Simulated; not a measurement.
# Cs2TiF6: valence-band photoemission, part 2 of 4

Wanted: projected DOS of Cs2TiF6, weighted into photoemission and X-ray emission spectra, at several levels of theory.

DFT, PBE, plane-wave PAW, default files, scalar-relativistic (the session's first sound run).

So far: The starting structure; The base run.

## 2. The base run (continued)

ELF in the ab plane at fractional z = 0.208, with atoms of F within 0.2 Å of it. It is the smooth field of the valence electrons, not physical close to the nuclei.

Ten even steps from '_' (0.00) to '@' (0.89), each cell a mean:
```
__==%%%%%%##::______--##%%%%%%--__
==%%####@@**::____--##%%##%%%%::__
##%%**%%%%==____..**%%##**%%**..::
%%%%%%%%**..____::##@@%%%%##--__==
##%%##++::______::**%%%%**--____--
--==--..________..--==--..______..
________________________..::::____
________..__________::++##%%##==..
____::==++==..____==%%@@@@@@@@##::
__--##%%%%**::__--%%@@@@@@@@@@##..
--##%%%%@@##....##@@@@**##@@@@++__
**%%**##%%++__--@@@@##**%%@@##::..
%%%%##%%##::__++@@@@%%@@@@%%--__--
%%%%%%##--____++@@@@@@@@%%==____==
++++==::______--##@@%%**--______::
....__..::..__..==++--..__....____
____--**##==..________::++##++::__
```
Columns run along a (6.2 Å), rows up along b (6.2 Å). Atoms in or near the plane, at fractional coordinates: F at (0.71, 0.86), F at (0.14, 0.29), F at (0.14, 0.86).

Electrostatic potential energy in the ab plane at fractional z = 0.208, with atoms of F within 0.2 Å of it. With pseudopotentials it is smooth inside the atoms' cores, unlike the true potential.

Values in eV, 9 rows by 16 columns, each cell a mean:
```
  1  -8 -24 -27  -4  10  10   9  10  10  -1 -21 -28 -10   3   0
 -2 -32 -34 -18   7  10  10  10  10   3 -29 -34 -21   3   6   6
  7   1   5  10  10  10  10  10  10   8   1   4   9   8   9   9
  9  10  10  10  10  10  10  10  10   9   8   6   5   5   7   8
  9  10  10  10  10  10  10   9   7   3  -5 -11 -12  -6   3   7
  9   1 -17 -22  -2   9   9   6  -3 -15 -18 -18 -19  -9   4   8
  0 -31 -36 -23   4   9   7   1 -13 -19 -19 -17  -9   3   8   9
  2  -7  -2   7   9   8   7   3  -3  -6  -4   2   6   8   8   7
 -2   1   5   7   9   9   8   7   7   7   8   9   8   7   5   1
```
Columns run along a (6.2 Å; values clipped at the 3rd and 97th percentile), rows up along b (6.2 Å). Atoms in or near the plane, at fractional coordinates: F at (0.71, 0.86), F at (0.14, 0.29), F at (0.14, 0.86).

Recipe: projected DOS times atomic cross section and asymmetry factor (unpolarised light, 90° from the beam), occupied states only, Fermi edge at 300 K, a Lorentzian width of 0.1 eV growing by 0 eV per eV of binding energy, and a resolution of 0.2 eV. Curves are cut 10 eV under the photon energy, above any shell that the free atom's threshold puts out of reach, or at the lower edge of the window: 11.2 eV at 21.2 eV, 21.5 eV at 40.8 eV, 21.5 eV at 60 eV, 21.5 eV at 1486.7 eV and 21.5 eV at 5414.7 eV. A star in tables and legends marks shells that hold the states left over by the projection (0.3 % of the filled ones), a stand-in for orbitals that the files don't project on. Matrix elements of the solid and inelastic losses aren't modelled, nor non-dipole terms, which matter above 3 keV.

Share of each shell in the spectrum's area (%), by photon energy:

```tsv
shell	21.2 eV	40.8 eV	60 eV	1486.7 eV	5414.7 eV
Cs 5s	0.0	0.3	0.7	13.5	26.2
Cs 5p	44.2	5.7	2.0	32.0	44.4
Ti 3d	3.4	5.7	5.2	0.4	0.0
F 2s	0.0	5.0	10.0	44.6	27.2
F 2p	52.3	83.3	82.0	9.0	1.4
```

Cross sections used, in Mb an electron:

```tsv
shell	21.2 eV	40.8 eV	60 eV	1486.7 eV	5414.7 eV
Cs 5s	-	0.043	0.069	0.0013	1.1e-4
Cs 5p	4.1	0.33	0.10	0.0011	7.5e-5
Ti 3d	2.5	2.0	1.2	9.2e-5	4.4e-7
F 2s	-	0.25	0.35	0.0014	4.0e-5
F 2p	2.0	1.6	1.1	1.3e-4	1.0e-6
```

The starting moments died away, so the state found is non-magnetic.

## 3. With spin–orbit coupling

This step: DFT, PBE, plane-wave PAW, default files, with spin-orbit coupling.

Spin–orbit coupling splits and shifts levels of heavy atoms, so the bands are solved again with spinors.

input.yaml reads:

```yaml
crystal:
  lattice:
    - [6.213, 0.0, 0.0]
    - [-3.1065, 5.3806158337, 0.0]
    - [0.0, 0.0, 5.004]
  atoms:
    - { symbol: Cs, position: [0.3333333333, 0.6666666667, 0.6928] }
    - { symbol: Cs, position: [0.6666666667, 0.3333333333, 0.3072] }
    - { symbol: Ti, position: [0.0, 0.0, 0.0], spin: 0.6, spin_axis: [0, 0, 1] }
    - { symbol: F, position: [0.856, 0.712, 0.7917] }
    - { symbol: F, position: [0.288, 0.144, 0.7917] }
    - { symbol: F, position: [0.856, 0.144, 0.7917] }
    - { symbol: F, position: [0.712, 0.856, 0.2083] }
    - { symbol: F, position: [0.144, 0.288, 0.2083] }
    - { symbol: F, position: [0.144, 0.856, 0.2083] }
magnetization:
  noncollinear: true
  spin_orbit: true
kpoints:
  mp_grid: { grid: [3, 3, 6] }
  band_path:
    path:
      - [[0.0, 0.0, 0.0], [0.5, 0.0, 0.0], [0.333333, 0.333333, 0.0], [0.0, 0.0, 0.0], [0.0, 0.0, 0.5], [0.5, 0.0, 0.5], [0.333333, 0.333333, 0.5], [0.0, 0.0, 0.5]]
      - [[0.5, 0.0, 0.5], [0.5, 0.0, 0.0]]
      - [[0.333333, 0.333333, 0.5], [0.333333, 0.333333, 0.0]]
    npoints: 10
scf:
  occupations: { method: fermi_dirac, width: 0.02 }
  n_extra_bands: 44
hamiltonian:
  xc: pbe
  pseudopotentials: { kind: paw_fr }
output:
  forces: true
  stress: true
  dos:
    projected: true
    de: 0.05
    e_range: [-30, 12]
    nscf_kmesh: { grid: [12, 12, 8] }
    method: { smearing: { sigma: 0.08, scheme: gaussian } }
  fatbands: true
```

Launch:

```sh
> dft run input.yaml --threads 4 --pin off --max-ram 8192MiB --backend cpu --events-out ev --progress --plain --runs-dir out
```

Numbers of over 12 decimals in the logs are rounded to 6 here.

Output:

```text
Warning: output.stress: scf.convergence.dr2_threshold = 1e-7 eV (the SCF's general default) is looser than the 9e-10 eV advised for a printed stress (1e-10 eV for each atom of the cell: 9). What an SCF threshold leaves in a stress goes as its square root, and in the free energy as the threshold itself, and one threshold admits the most on a small cell: [figures from the program's tests cut] Set scf.convergence.dr2_threshold to 9e-10 eV or tighter. The threshold is an SCF's pass mark: one that does not reach it within its budget of iterations ends unconverged, or closes short of it on a stop that the run arms, and scf.convergence.dr2_threshold's page says what that costs each kind of run
[...]
Crystal: 9 atoms, lattice volume = 167.283 Å³
Basis set: ecut = 420 eV, 3287 PW (Γ), exchange–correlation on 90×90×72 points (8 copies of the dense FFT grid, shifted against one another)
Bands: 116, of which v1, the nominal top of the filled ones, is band 72 counted from 1 (71 counted from 0)
Symmetry: 6 space group operations + 6 with time reversal
[...]
k-points: 14 of 54 (time reversal used)
Projection manifold: j_resolved (fully-relativistic pseudo-atomic orbitals)
[...]
Starting moments: Σ|m| = 0.6 μB on 1 of 9 sites
[...]
SCF iter   1: F=—  HF=-18718.107116 eV  |F-HF|=—  |Δ(HF+E_count)|=         —  Δρ=1.18e-1  dr2=2.18e1  dr2_m=1.70e-1  ethr=3.10e-3  |M|=3.81e-5 ∫|m|=2.52e-1 μB  |m|>n=0.0e0 m-floor=0.0e0 τ_xc=2.0e-16 mc-row=0.0e0  β_m=0.30  ⟨swp⟩=7.2  Hψ=8323  notcnv=0  defer=257
[...]
spin=Noncollinear: Resta preconditioning applied to the charge; magnetization (m_x, m_y, m_z) channels mix plain (no charge-response kernel on spin).
SCF iter   2: F=—  HF=-18713.944613 eV  |F-HF|=—  |Δ(HF+E_count)|=    4.16e0  Δρ=2.92e-2  dr2=3.42e0  dr2_m=1.24e-1  ethr=3.10e-3  |M|=2.05e-5 ∫|m|=1.03e-1 μB  |m|>n=0.0e0 m-floor=0.0e0 τ_xc=3.2e-6 mc-row=0.0e0  β_m=0.30  ⟨swp⟩=3.0  Hψ=3056  notcnv=0  defer=530
[...]
SCF iter   7: F=—  HF=-18712.754571 eV  |F-HF|=—  |Δ(HF+E_count)|=   6.07e-3  Δρ=3.75e-3  dr2=3.14e-3  dr2_m=5.38e-3  ethr=1.30e-5  |M|=2.84e-7 ∫|m|=3.23e-2 μB  |m|>n=0.0e0 m-floor=0.0e0 τ_xc=5.0e-7 mc-row=0.0e0  β_m=0.30  ⟨swp⟩=2.0  Hψ=2184  notcnv=0  defer=532
[...]
spin-set hold released at iteration 7 (site moments contracting): the magnetisation degrees of freedom join the quasi-Newton model from the next iteration; the mixer history was flushed
SCF iter   8: F=—  HF=-18712.754888 eV  |F-HF|=—  |Δ(HF+E_count)|=   3.17e-4  Δρ=2.78e-3  dr2=2.03e-4  dr2_m=2.97e-3  ethr=4.36e-6  |M|=4.43e-6 ∫|m|=2.48e-2 μB  |m|>n=0.0e0 m-floor=0.0e0 τ_xc=3.2e-7 mc-row=0.0e0  β_m=0.53  ⟨swp⟩=2.1  Hψ=1690  notcnv=0  defer=532
[...]
SCF iter  15: F=-18712.756249 eV  HF=-18712.756249 eV  |F-HF|=0.00e0  |Δ(HF+E_count)|=  1.13e-10  Δρ=3.65e-8  dr2=1.96e-12  dr2_m=4.44e-13  ethr=1.00e-12  |M|=6.75e-10 ∫|m|=7.30e-7 μB  |m|>n=0.0e0 m-floor=0.0e0 τ_xc=7.3e-16 mc-row=0.0e0  ⟨swp⟩=2.0  Hψ=2600  notcnv=0
[...]
SCF 1 converged in 15 iterations: F = -18712.756249 eV  dr2 = 1.96e-12
[...]
NSCF: frozen V_eff on 93 k-points
[...]
SCF converged after 15 iterations
Magnetization: |M| = 0.0000 μB,  M = (-0.0000, -0.0000, +0.0000) μB
Absolute magnetization: 0.0000 μB (∫|m|, with the PAW one-centre terms)
  site 0: m = (+0.0000, +0.0000, -0.0000) μB, |m| = 0.0000 μB  (R = 1.30 Å)
  site 1: m = (-0.0000, -0.0000, -0.0000) μB, |m| = 0.0000 μB  (R = 1.30 Å)
  site 2: m = (+0.0000, +0.0000, +0.0000) μB, |m| = 0.0000 μB  (R = 0.77 Å)
  site 3: m = (-0.0000, -0.0000, +0.0000) μB, |m| = 0.0000 μB  (R = 0.77 Å)
  site 4: m = (+0.0000, +0.0000, +0.0000) μB, |m| = 0.0000 μB  (R = 0.77 Å)
  site 5: m = (-0.0000, +0.0000, +0.0000) μB, |m| = 0.0000 μB  (R = 0.77 Å)
  site 6: m = (+0.0000, +0.0000, +0.0000) μB, |m| = 0.0000 μB  (R = 0.77 Å)
  site 7: m = (+0.0000, -0.0000, +0.0000) μB, |m| = 0.0000 μB  (R = 0.77 Å)
  site 8: m = (-0.0000, +0.0000, +0.0000) μB, |m| = 0.0000 μB  (R = 0.77 Å)
Free energy (F): -18712.756249 eV
[...]
Internal energy: -18712.756249 eV  (E = F + TS)
E sigma→0 (E₀):  -18712.756249 eV
Fermi energy:    4.355356 eV
[...]
--- Forces (eV/Å), atoms counted from 1 ---
  atom   1  Cs     0.00000000     0.00000000     0.04314423
  atom   2  Cs     0.00000000    -0.00000000    -0.04314423
  atom   3  Ti    -0.00000000     0.00000000     0.00000000
  atom   4  F     -0.00000000    -0.44442363    -0.34541555
  atom   5  F      0.38488215     0.22221181    -0.34541555
  atom   6  F     -0.38488215     0.22221181    -0.34541555
  atom   7  F     -0.38488215    -0.22221181     0.34541555
  atom   8  F      0.00000000     0.44442363     0.34541555
  atom   9  F      0.38488215    -0.22221181     0.34541555
  max |Σ_I F_I| component: 8.33e-17 eV/Å
--- Stress (GPa, compression-positive) ---
        3.227994       0.000000       0.000000
        0.000000       3.227994       0.000000
        0.000000       0.000000       3.416124
  P = ⅓ Tr σ = 3.2907 GPa (32.907 kbar)
--- Band table (eV; the first three rows and the last of 14) ---
  k-point 0: bands = [... 68 lower, 1.7550, 1.7550, 1.7934, 1.7934, 6.9423, 6.9423, 7.0017, 7.0017, ... 40 higher]
  k-point 1: bands = [... 68 lower, 1.7543, 1.7543, 1.7879, 1.7879, 6.9551, 6.9551, 6.9965, 6.9965, ... 40 higher]
  k-point 2: bands = [... 68 lower, 1.7398, 1.7398, 1.7643, 1.7643, 6.9771, 6.9771, 6.9863, 6.9863, ... 40 higher]
  k-point 13: bands = [... 68 lower, 1.6747, 1.6747, 1.6880, 1.6880, 6.9801, 6.9801, 6.9982, 6.9982, ... 40 higher]
```

The job ended after 4.1 min (4 threads of Intel Xeon at 2.60GHz (Ice Lake), shared host; peak memory 3 GiB; 16 min of CPU time).

Numbers from this step:

| Item | Value |
| --- | --- |
| free energy | -18712.7562 eV |
| symmetry operations | 6 |
| pressure | 3.291 GPa |
| gap on the k-mesh | 5.149 eV |
| gap on the path | 5.149 eV |
| least direct gap on the path | 5.149 eV |

The electronic bands at the labelled points (eV, zero at the valence-band maximum; v1 is the highest filled band, c1 the lowest empty one):

```tsv
point	v4	v3	v2	v1	c1	c2	c3	c4
Γ	-0.04	-0.04	0.00	0.00	5.15	5.15	5.21	5.21
halfway	-0.06	-0.06	-0.04	-0.04	5.16	5.16	5.21	5.21
M	-0.12	-0.12	-0.08	-0.08	5.15	5.15	5.23	5.23
halfway	-0.12	-0.12	-0.09	-0.09	5.16	5.16	5.23	5.23
K	-0.11	-0.11	-0.11	-0.11	5.18	5.18	5.23	5.23
halfway	-0.07	-0.07	-0.05	-0.05	5.16	5.16	5.21	5.21
Γ	-0.04	-0.04	0.00	0.00	5.15	5.15	5.21	5.21
halfway	-0.04	-0.04	-0.01	-0.01	5.17	5.17	5.20	5.20
A	-0.07	-0.07	-0.05	-0.05	5.19	5.19	5.19	5.19
halfway	-0.10	-0.10	-0.06	-0.06	5.17	5.17	5.21	5.21
L	-0.15	-0.15	-0.06	-0.06	5.15	5.15	5.23	5.23
halfway	-0.14	-0.14	-0.08	-0.08	5.17	5.17	5.22	5.22
H	-0.12	-0.12	-0.10	-0.10	5.19	5.19	5.21	5.21
halfway	-0.10	-0.10	-0.07	-0.07	5.18	5.18	5.21	5.21
A	-0.07	-0.07	-0.05	-0.05	5.19	5.19	5.19	5.19
jump to L	-0.15	-0.15	-0.06	-0.06	5.15	5.15	5.23	5.23
halfway	-0.11	-0.11	-0.06	-0.06	5.17	5.17	5.22	5.22
M	-0.12	-0.12	-0.08	-0.08	5.15	5.15	5.23	5.23
jump to H	-0.12	-0.12	-0.10	-0.10	5.19	5.19	5.21	5.21
halfway	-0.10	-0.10	-0.09	-0.09	5.21	5.21	5.21	5.21
K	-0.11	-0.11	-0.11	-0.11	5.18	5.18	5.23	5.23
```

Of the projections kept (Cs p, Ti d, F p, not projected), the largest for each band there; the rest of the weight can lie on other orbitals:

```tsv
point	v4	v3	v2	v1	c1	c2	c3	c4
Γ	F p 0.99	F p 0.99	F p 0.98	F p 0.98	Ti d 0.78	Ti d 0.78	Ti d 0.79	Ti d 0.79
M	F p 0.98	F p 0.98	F p 0.99	F p 0.99	Ti d 0.79	Ti d 0.79	Ti d 0.80	Ti d 0.80
K	F p 0.98	F p 0.98	F p 0.99	F p 0.99	Ti d 0.79	Ti d 0.79	Ti d 0.80	Ti d 0.80
Γ	F p 0.99	F p 0.99	F p 0.98	F p 0.98	Ti d 0.78	Ti d 0.78	Ti d 0.79	Ti d 0.79
A	F p 1.00	F p 1.00	F p 0.99	F p 0.99	Ti d 0.80	Ti d 0.80	Ti d 0.80	Ti d 0.80
L	F p 0.99	F p 0.99	F p 1.00	F p 1.00	Ti d 0.80	Ti d 0.80	Ti d 0.81	Ti d 0.81
```

Maxima picked by a test of local sharpness, so broad peaks and shoulders can be missing; peaks within 0.45 eV of a curve's cut are left out. Valence peaks, by row:

```tsv
photon energy (eV)	binding energy (eV)	height (% of the maximum within 13 eV)	main shell	its share (%)
21.2	5.139	96.83	Cs 5p	98.48
21.2	3.489	100	Cs 5p	95.22
21.2	2.489	36.4	F 2p	77.72
21.2	2.039	31.82	F 2p	84.48
21.2	1.389	41.26	F 2p	97.8
21.2	0.5385	59.45	F 2p	99.42
21.2	0.1385	55.19	F 2p	99.59
60	19.64	28.78	F 2s	87.25
60	19.29	35.25	F 2s	99
60	17.04	4.75	Cs 5s	89.14
60	5.139	4.861	Cs 5p	49.27
60	3.539	10.5	F 2p	70.23
60	2.489	57.62	F 2p	82.93
60	2.039	51.34	F 2p	88.46
60	1.389	68.94	F 2p	98.88
60	0.5385	100	F 2p	99.84
60	0.1385	92.95	F 2p	99.91
1487	19.94	104.9	F 2s	97.53
1487	19.64	208.2	F 2s	99.45
1487	19.29	289.2	F 2s	99.48
1487	17.04	167.6	Cs 5s	98.56
1487	5.139	99.12	Cs 5p	99.26
1487	3.489	100	Cs 5p	98.24
1487	2.489	15.08	F 2p	51.37
1487	2.189	11.79	F 2p	60.8
1487	1.389	12.74	F 2p	86.77
1487	0.5385	16.94	F 2p	95.56
1487	0.1385	15.4	F 2p	97.73
8048	19.94	42.88	F 2s	93.64
8048	19.64	82.17	F 2s	98.92
8048	19.29	115	F 2s	98.2
8048	17.04	304.4	Cs 5s	99.56
8048	5.139	100	Cs 5p	99.75
8048	3.489	99.98	Cs 5p	99.62
```

Spectra as before, but with a recipe of its own (widths, and in some runs the light), which changes peak heights and what is resolved: Gaussian 0.15 eV, Lorentzian 0.1 eV plus 0 times the binding energy, linear light, analyser at 10°, Fermi edge at 300 K; some photon energies differ too.

The two runs compared:

```tsv
quantity	this run	base run	difference
gap on the path (eV)	5.1489	5.1746	-0.0257
least direct gap on the path (eV)	5.1489	5.1746	-0.0257
gap on the k-mesh (eV)	5.1489	5.1746	-0.0257
```

At this level the gap is 5.15 eV on the path. The starting moments have collapsed: the run ends non-magnetic.

[end of part 2 of 4]

[Logs are printed without paths, hosts, clocks, repeated set-up lines and the standing remarks that a program may print on its own settings, such as how far it seeks lower states.]

[Hosts, paths, dates, database ids (printed as entryN), source tags and the programs' standing remarks are cut or masked in the printed files.]

[Maps of the electrostatic potential energy from the program leave out the sawtooth potential of an applied field or a dipole correction, so their vacuum need not be flat; work functions include it.]

[Peak lists hold at most the 14 tallest peaks of each spectrum; further lines can be left out.]
